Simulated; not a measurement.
**C (Fd-3m):Li_C, thermodynamic levels from a 128-atom cell**

Charge states of Li_C in C (Fd-3m), set against the band edges. Model: a cell of 128 host atoms with 1 C taken out and 1 Li put in.

Method: place-levels on PBEsol runs: charge-transition levels and formation energies with image-charge correction and potential alignment at the atomic sites; PAW set soft_1.

**Measured values to reproduce.**

For C, diamond (bulk crystal), “Fermi level pinning by defects can explain the large reported carbon 1s binding energy variations in diamond” (2019, arxiv:1902.02958) quotes earlier work: band gap (band gap, experimental literature value) 5.5 eV [literature value quoted in passing in the introduction; temperature not stated].

### 1. Set-up

The cell holds 128 atoms: 127 C and 1 Li. Cell: a = 10.052 Å, b = 10.052 Å, c = 10.052 Å, α = 60.0°, β = 60.0°, γ = 60.0°. It derives from C (space group Fd-3m). Nearest the centre at fractional (0.500, 0.500, 0.500): Li85 at 0.00 Å, C86 at 1.54 Å, C54 at 1.54 Å, C78 at 1.54 Å, C84 at 1.54 Å, C53 at 2.51 Å, C55 at 2.51 Å, C83 at 2.51 Å.

Screening for the image-charge correction: ε∞ = 5.87, ε0 = 5.87, from a response run on this crystal (DFPT, PBEsol) at that run's own cell.

The cell's shortest repeat is 10.1 Å.

### 2. What was run first

Levels follow from differences of total energies between charge states, each relaxed by itself.

Each atom starts 0.05 Å or so off its site in a random direction: a symmetric start keeps its symmetry, and would miss off-centre moves and Jahn–Teller distortions. Forces are taken at one point at (¼, ¼, ¼). The cell holds 2 electrons more than the neutral one, with a uniform background that keeps it neutral on the whole. The electron count is odd, so at least one spin is unpaired; this run locks the moment at 1 μB.

The sampling was tested on the host first: at the k-points planned (1x1x1 shifted 0.25 0.25 0.25) its energy lies 0.034 eV an atom from the dense-mesh value, so the final energies take a denser sampling.

One state's input; the others differ in charge, spin, start and seed, and in occupations where the table says so.

qm2_M1.relax/input.yaml reads:

```yaml
crystal:
  lattice:
    - [0.0, 7.10752372, 7.10752372]
    - [7.10752372, 0.0, 7.10752372]
    - [7.10752372, 7.10752372, 0.0]
  atoms:
    - { symbol: C, position: [0.0, 0.0, 0.0] }
    - { symbol: C, position: [0.0625, 0.0625, 0.0625] }
[... 50 atom lines left out ...]
    - { symbol: C, position: [0.25, 0.5, 0.5] }
    - { symbol: C, position: [0.3125, 0.5625, 0.5625] }
    - { symbol: C, position: [0.25, 0.5, 0.75] }
    - { symbol: C, position: [0.3125, 0.5625, 0.8125] }
[... 4 atom lines left out ...]
    - { symbol: C, position: [0.25, 0.75, 0.5] }
[... 15 atom lines left out ...]
    - { symbol: C, position: [0.5, 0.25, 0.5] }
    - { symbol: C, position: [0.5625, 0.3125, 0.5625] }
    - { symbol: C, position: [0.5, 0.25, 0.75] }
    - { symbol: C, position: [0.5625, 0.3125, 0.8125] }
[... 2 atom lines left out ...]
    - { symbol: C, position: [0.5, 0.5, 0.25] }
    - { symbol: C, position: [0.5625, 0.5625, 0.3125] }
    - { symbol: Li, position: [0.5, 0.5, 0.5] }
    - { symbol: C, position: [0.5625, 0.5625, 0.5625] }
    - { symbol: C, position: [0.5, 0.5, 0.75] }
[... 3 atom lines left out ...]
    - { symbol: C, position: [0.5, 0.75, 0.25] }
    - { symbol: C, position: [0.5625, 0.8125, 0.3125] }
    - { symbol: C, position: [0.5, 0.75, 0.5] }
[... 15 atom lines left out ...]
    - { symbol: C, position: [0.75, 0.25, 0.5] }
[... 5 atom lines left out ...]
    - { symbol: C, position: [0.75, 0.5, 0.25] }
[... 1 atom line left out ...]
    - { symbol: C, position: [0.75, 0.5, 0.5] }
[... 10 atom lines left out ...]
    - { symbol: C, position: [0.8125, 0.8125, 0.8125] }
  host:
    repeats: [4, 4, 4]
    atoms:
      - { symbol: C, position: [0.0, 0.0, 0.0] }
      - { symbol: C, position: [0.25, 0.25, 0.25] }
total_charge: -2
basis:
  ecutwfc: 420
  xc_grid: 2
hamiltonian:
  xc: pbesol
  pseudopotentials: { kind: paw, paw: { folder: soft_1 }, xc_functional: pbe }
kpoints:
  mp_grid: { grid: [1, 1, 1], shift: [0.25, 0.25, 0.25] }
magnetization:
  spin_polarized: true
  initial_magnetization: 1
  spin_locking: { lock_magnetization: hard }
scf:
  occupations: { method: fixed }
  max_iter: 100
output:
  forces: true
  charged_corrections:
    epsilon: 5.87
    static_epsilon: 5.87
    defect_position: [0.5, 0.5, 0.5]
relax:
  f_tol: 0.02
  max_steps: 80
  random_displacement: { amplitude: 0.05, seed: 8980 }
checkpoint:
  write: "../qm2_M1.relax.run"
  compress: false
  write_wavefunctions: true
  write_every: 100000
```

Run with:

```sh
$ dft run input.yaml --threads 4 --pin off --max-ram 15073MiB --backend cpu --events-out ev --progress --plain --runs-dir out
```

Defect states can disperse in a cell of this size, so the energy is taken again at a 2×2×2 shifted mesh, on the relaxed structure.

The run of this state that the levels use, under PBEsol:

qm2_M1.point/input.yaml reads:

```yaml
crystal:
  checkpoint: "../qm2_M1.relax.run"
  host: checkpoint
total_charge: -2
basis:
  ecutwfc: 420
  xc_grid: 2
hamiltonian:
  xc: pbesol
  pseudopotentials: { kind: paw, paw: { folder: soft_1 }, xc_functional: pbe }
kpoints:
  mp_grid: { grid: [2, 2, 2], shift: [0.5, 0.5, 0.5] }
magnetization:
  spin_polarized: true
  initial_magnetization: 1
  spin_locking: { lock_magnetization: hard }
scf:
  occupations: { method: fermi_dirac, width: 0.01 }
  max_iter: 100
output:
  forces: true
  eigenvalues: true
  charged_corrections:
    epsilon: 5.87
    static_epsilon: 5.87
    defect_position: [0.5, 0.5, 0.5]
  eigenstates: { localisation: true }
  populations: true
  efg: {}
checkpoint:
  read: "../qm2_M1.relax.run"
  write: "../qm2_M1.point.run"
  compress: false
  write_wavefunctions: false
  write_every: 100000
```

Run with:

```sh
$ dft run input.yaml --threads 4 --pin off --max-ram 15073MiB --backend cpu --events-out ev --progress --plain --runs-dir out
```

Relaxations under PBEsol at one point at (¼, ¼, ¼); times on 4 threads of Arm Neoverse V1, shared host:

| charge | moment (μB) | occupations | outcome | steps | largest displacement against the far atoms (Å) | time |
| --- | --- | --- | --- | --- | --- | --- |
| −2 | 1 | fixed | converged | 7 | 0.20 | 4.9 min |
| −1 | 0 | fixed | converged | 8 | 0.43 | 2.6 min |
| −1 | 2 | fixed | converged | 10 | 0.24 | 6.6 min |
| 0 | 1 | fixed | not converged | 5 | - | 9.5 min |
| 0 | 1 | fermi-dirac | converged | 11 | 0.43 | 14 min |
| 0 | 3 | fixed | converged | 6 | 0.24 | 3.8 min |
| +1 | 0 | fixed | converged | 15 | 0.42 | 4 min |
| +1 | 2 | fixed | converged | 14 | 0.48 | 9.2 min |

Single points under PBEsol at a 2×2×2 shifted mesh; times on 4 threads of Arm Neoverse V1, shared host:

| charge | moment (μB) | occupations | outcome | time |
| --- | --- | --- | --- | --- |
| −2 | 1 | fermi-dirac | converged | 5.3 min |
| −1 | 0 | fermi-dirac | converged | 2.4 min |
| −1 | 2 | fermi-dirac | converged | 5.7 min |
| 0 | 1 | fermi-dirac | converged | 6.2 min |
| 0 | 3 | fermi-dirac | converged | 4.7 min |
| +1 | 0 | fermi-dirac | converged | 2.4 min |
| +1 | 2 | fermi-dirac | converged | 3.6 min |

Distances (Å) from Li85 to the nearest atoms after relaxation with PBEsol:

| charge | moment (μB) | 1. | 2. | 3. | 4. | 5. | 6. |
| --- | --- | --- | --- | --- | --- | --- | --- |
| −2 | 1 | C 1.69 | C 1.69 | C 1.70 | C 1.84 | C 2.38 | C 2.38 |
| −1 | 0 | C 1.67 | C 1.67 | C 1.68 | C 2.03 | C 2.17 | C 2.17 |
| −1 | 2 | C 1.68 | C 1.69 | C 1.80 | C 1.80 | C 2.42 | C 2.42 |
| 0 | 1 | C 1.66 | C 1.71 | C 1.72 | C 2.05 | C 2.16 | C 2.19 |
| 0 | 3 | C 1.76 | C 1.76 | C 1.76 | C 1.76 | C 2.51 | C 2.51 |
| +1 | 0 | C 1.63 | C 1.63 | C 1.97 | C 1.97 | C 2.25 | C 2.25 |
| +1 | 2 | C 1.71 | C 1.72 | C 1.72 | C 2.11 | C 2.14 | C 2.15 |

### 3. Levels against the band edges, PBEsol

A charged cell interacts with its images and the background, and its potential has another zero than the host's. place-levels removes the first by a point-charge model, screened by the static dielectric constant since the ions have relaxed around the charge, and the second by comparing potentials at atoms far from the defect.

The host is a run of the defect-free crystal in the same cutoffs, grids and k-points, so that basis and sampling errors cancel in part in the differences. The host is run in a cell of 2 atoms on a matching mesh. Its band edges are searched through the zone by a band path, so the gap is smaller than, or equal to, that on the mesh. Chemical potentials are energies per atom of C (diamond) and Li (bcc), run with the same functional and cutoff. Carbon is taken as diamond, which semilocal functionals can put about 0.1 eV an atom over graphite.

levels.point.yaml reads:

```yaml
host:
  run: host.point.run
states: [qm2_M1.point.run, qm1.point.run, qm1_M2.point.run, q0_M1.point.run, q0_M3.point.run, qp1.point.run, qp1_M2.point.run]
geometry_from:
  qm2_M1.point.run: qm2_M1.relax.run
  qm1.point.run: qm1.relax.run
  qm1_M2.point.run: qm1_M2.relax.run
  q0_M1.point.run: q0_M1.relax_smeared.run
  q0_M3.point.run: q0_M3.relax.run
  qp1.point.run: qp1.relax.run
  qp1_M2.point.run: qp1_M2.relax.run
  host.point.run: host.relax.run
chemical_potentials:
  C:
    energy: -246.668769
    dataset: "<sha256 of the dataset>"
  Li:
    energy: -202.997011
    dataset: <sha256 of the dataset>
epsilon: 5.87
static_epsilon: 5.87
vertical:
  - { from: qm2_M1.point.run, to: qm2_M1.point_neutral.run }
  - { from: qm1.point.run, to: qm1.point_neutral.run }
  - { from: qm1_M2.point.run, to: qm1_M2.point_neutral.run }
  - { from: qp1.point.run, to: qp1.point_neutral.run }
  - { from: qp1_M2.point.run, to: qp1_M2.point_neutral.run }
```

Run with:

```sh
$ dft place-levels levels.point.yaml -- --threads 4 --pin off --max-ram 15073MiB
```

It took 1.3 s on 4 threads of Arm Neoverse V1, shared host.

In doubt: warnings of the run leave room for a lower electronic state (in some of the runs), so energies may not be the lowest and differences between runs may mislead.

**Question.** What will these runs give for the gap of the host and level (plus 1/0)?

Of the charges placed (−2, −1, 0 and +1), the lowest changes at 0.38 eV (+1/0), 1.55 eV (0/−1) and 2.88 eV (−1/−2) above the valence top, in a gap of 4.02 eV. (−1/−2) lies nearer to a band edge than the share of the finite-size correction in it (1.16 eV), and that correction holds for a localised charge alone. Charges above +1 and below −2 were not placed, so these runs say nothing of levels that involve them.

```
gap of the host                                                             : 4.02 eV (PBEsol)
level (plus 1/0)                                                            : 0.38 eV above the valence top
level (0/minus 1)                                                           : 1.55 eV above the valence top
level (minus 1/minus 2)                                                     : 2.88 eV above the valence top
lowest of the charges placed, just above the valence top (0.02 eV)          : +1
lowest of the charges placed, just below the conduction bottom (0.02 eV)    : −2
lowest formation energy at mid-gap of the charges run, elemental references : 7.91 eV
```

States placed: +1 at 2 μB and 0 μB; 0 at 1 μB and 3 μB; −1 at 0 μB and 2 μB; −2 at 1 μB. Other spin states or structures, where not listed, weren't placed. Corrections reach 1.6 eV, so the cell is small for these charges and their levels are rough. Li is taken at its element; compounds, which aren't counted here, bound the chemical potentials and would shift these formation energies. The program doubts the alignment of potentials for at least one state, a sign that the cell is small. Keep in mind: PBEsol makes the gap too small and tends to spread out bound carriers; force components of up to 0.56 eV/Å remain in a run at the final settings.

Calculation against experiment:

```
                             quantity  measured           PBEsol
band gap (least gap of the host) (eV)       5.5  4.02 (-1.48 eV)
```

Measured values from arxiv:1902.02958 (2019).

How well it matches: The band gap is off by -1.48 eV. Local and semilocal functionals usually give gaps below the measured ones. Zero-point and thermal motion shift the measured gap.

[Logs are printed without paths, hosts, clocks, repeated set-up lines and the standing remarks that a program may print on its own settings, such as how far it seeks lower states.]

[Hosts, paths, dates, database ids (printed as entryN), source tags and the programs' standing remarks are cut or masked in the printed files.]

[Where a table of states has a column of steps, it counts the stored structures, which are thinned; the runs took as many ionic steps or more.]

[A defect's name tells the site on which it was built; relaxed atoms can leave that site.]

[For some hosts the program warned that the k-mesh of the response run may be too coarse for force constants and the static dielectric constant; such warnings are not shown here.]
